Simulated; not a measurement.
**EuZnGe: exchange against strain, a fit and a prediction**

How does one exchange coupling of EuZnGe follow strain? One row of the series is withheld as a test of the fit.

Method: PBEsol with U = 6 eV on Eu f; plane-wave spin-polarised DFT, collinear, default PAW files, exchange couplings from one run's states.

**1. The starting structure**

Symmetry: P-6m2, No. 187, hexagonal system. The conventional cell has a = 4.296 Å, b = 4.296 Å, c = 4.463 Å, α = 90.00°, β = 90.00°, γ = 120.00°. Nearest to Eu lie 6 Zn at 3.34 Å and 6 Ge at 3.34 Å. Nearest to Zn lie 3 Ge at 2.48 Å and 6 Eu at 3.34 Å. Ge has 3 Zn at 2.48 Å and 6 Eu at 3.34 Å nearest. Farther neighbours are not listed.

**2. The reference run**

input.yaml reads:

```yaml
crystal:
  lattice:
    - [4.2956491117, 0.0, 0.0]
    - [-2.1478245558, 3.7201412564, 0.0]
    - [0.0, 0.0, 4.463422]
  atoms:
    - { symbol: Eu, position: [0.0, 0.0, 0.0], spin: 7.0 }
    - { symbol: Zn, position: [0.33333333, 0.66666667, 0.5] }
    - { symbol: Ge, position: [0.66666667, 0.33333333, 0.5] }
magnetization:
  spin_polarized: true
kpoints:
  mp_grid: { grid: [10, 10, 10] }
  band_path:
    path:
      - [0.0, 0.0, 0.0]
      - [0.5, 0.0, 0.0]
      - [0.3333333333, 0.3333333333, 0.0]
      - [0.0, 0.0, 0.0]
      - [0.0, 0.0, 0.5]
      - [0.5, 0.0, 0.5]
      - [0.3333333333, 0.3333333333, 0.5]
    npoints: 11
hamiltonian:
  xc: pbesol
  hubbard:
    sites: [{ species: Eu, l: f, u_eff: 6.0 }]
    projectors: ortho-atomic
scf:
  occupations: { method: fermi_dirac, width: 0.1 }
  lower_state_search: "off"
output:
  write_bands: true
  eigenstates:
    nscf_kmesh: { grid: [10, 10, 10] }
    top_band: c66
    exchange_couplings: { magnetic: [{ species: Eu }] }
checkpoint:
  read: ground.run
```

Started as:

```bash
$ dft run input.yaml --threads 4 --pin off --max-ram 8192MiB --backend cpu --events-out ev --progress --plain --runs-dir out
```

Numbers of over 12 decimals in the logs are rounded to 6 here.

Log:

```text
Engine: dft, aarch64-unknown-linux-gnu
Pseudopotentials: kind: paw
Pseudopotential: Eu, paw, valence charge 17, recommended cutoff 420 eV (normal), Eu.paw
Pseudopotential: Zn, paw, valence charge 12, recommended cutoff 420 eV (normal), Zn.paw
Pseudopotential: Ge, paw, valence charge 14, recommended cutoff 420 eV (normal), Ge.paw
Functional definition: PBEsol
  exchange = pbesol_x
[...]
k-point 0 ↑: bands = [... 18 lower, 8.2533, 8.2899, 8.2899, 8.3233, 9.6727, 9.6727, 9.8289, 10.1168, ... 4 higher]
  k-point 1 ↑: bands = [... 18 lower, 8.2593, 8.2705, 8.2705, 8.3233, 9.0108, 9.7583, 9.7583, 10.9402, ... 4 higher]
  k-point 2 ↑: bands = [... 18 lower, 8.2254, 8.2764, 8.2764, 8.3234, 8.4333, 9.9946, 9.9946, 11.2441, ... 4 higher]
  k-point 83 ↓: bands = [... 18 lower, 10.2957, 14.0003, 14.4709, 15.5928, 15.9036, 16.6113, 17.1267, 17.2726, ... 4 higher]
Occupation matrices written to <dir>
[key lines of the parts left out:]
SCF converged after 2 iterations
Magnetization: 7.1707 μB (25.0854 up, 17.9146 down)
Free energy (F): -16200.166830 eV
Fermi energy:    9.892494 eV
```

Run time: 3.9 min. Hardware: 4 threads of Arm Neoverse V2, shared host; peak memory 2.8 GiB.

The state is ferromagnetic, the couplings are taken by the formula for constrained moments, and E = −Σ J_ij e_i·e_j over ordered pairs of unit vectors. The series follows the Eu–Eu pairs at 4.46 Å that are the strongest in this run. The other runs scale the cell and the atoms with it by 1 + ε, without relaxing, and converge the same order anew.

**3. The series**

| strain ε (%) | J (meV) | mean-field temperature (K) | largest moment (μB) | cheapest rotation on the mesh | gap |
| --- | --- | --- | --- | --- | --- |
| -4 | 1.306 | 103 | 6.92 | not negative | none |
| -2 | ? | ? | ? | ? | ? |
| 0 | 0.9045 | 65.6 | 6.96 | not negative | none |
| +2 | 0.7508 | 54.0 | 6.97 | not negative | none |
| +4 | 0.6234 | 44.5 | 6.98 | not negative | none |

The cheapest rotation is the lowest energy of a small turn of the moments; a negative one marks a state that is not the lowest by its couplings. Wanted: J at strain ε = -2 %.

**4. The fit**

J is a net of several terms, and no law is assured; as a first guess try a power of the distance, |J| ∝ d^(−n), a straight line of ln|J| against ln(1 + ε): ln|J| = a + b ln(1 + ε), with n = −b.

| x = ln(1 + ε) | y = ln\|J\| | x − x̄ | y − ȳ | fit |
| --- | --- | --- | --- | --- |
| -0.04082 | 0.2670 | -0.0454 | 0.415 | 0.2703 |
| 0 | -0.1004 | -0.00455 | 0.0478 | -0.1062 |
| 0.01980 | -0.2866 | 0.0153 | -0.138 | -0.2888 |
| 0.03922 | -0.4726 | 0.0347 | -0.324 | -0.4679 |

With x̄ = 0.004550 and ȳ = -0.1481, least squares gives b = Σ(x − x̄)(y − ȳ)/Σ(x − x̄)² = -9.224 and a = ȳ − b x̄ = -0.1062. At x = -0.02020 the line gives y = 0.08017, so J = 1.08 meV.

**5. What came out**

- J predicted by the fit: 1.08 meV
- J of the withheld run: 1.09 meV
- mean-field temperature of the withheld run: 81.3 K
- largest moment of the withheld run: 6.94 μB
- its cheapest rotation and gap: not negative, none

In words: The fit predicts 1.08 meV, and the withheld run gave 1.09 meV: a miss of under 1 %. The line holds the rows used within 1 % of J. The mean exponent is n = 9.2; between neighbouring rows it runs from 9.0 to 9.6.

**Limits.** Leaving out the upper third of the empty bands moves the rigid couplings by up to 4.8 % in these runs, a measure of how firm the rows are. Computed site moments are counted inside spheres whose size follows the cell. Atoms were strained with the cell and not relaxed. Couplings of f moments are uncertain: rigid ones can be several times the constrained ones, and both can miss. Temperatures are mean-field values for classical spins, which lie above the model's own transition. Against total energies, these couplings put the other orders at 8.6 meV («antiferro q=(0,1/2,0) +−», self-consistent 10), 10 meV («antiferro q=(0,0,1/2) +−», self-consistent 12) and 11 meV («antiferro q=(0,1/2,1/2) +−», self-consistent 13) a magnetic atom above «ferro +» (free energies at a smearing of 0.1 eV; pairs out to 11.4 Å, the last 1 Å of which moves the sums by up to 0.32 meV; q in fractions of the reciprocal vectors of the smallest cell). The cell is a computed entry of a database, at its computed volume; whether it is the phase that this substance takes at low temperature was not checked, so the results belong to this structure alone. The program's own search for lower states was off in the run that this rests on. The 4f shell is half filled, so it carries no orbital moment to first order.

[Logs and program files are shortened in this print: banners, set-up blocks, solver, clock and traceback lines can be left out without a mark of their own.]

[Logs are printed without paths, hosts, clocks, repeated set-up lines and the standing remarks that a program may print on its own settings, such as how far it seeks lower states.]

[Hosts, paths, dates, database ids (printed as entryN), source tags and the programs' standing remarks are cut or masked in the printed files.]

[Where a cell is said to come from a database of computed structures, the database is the Materials Project.]
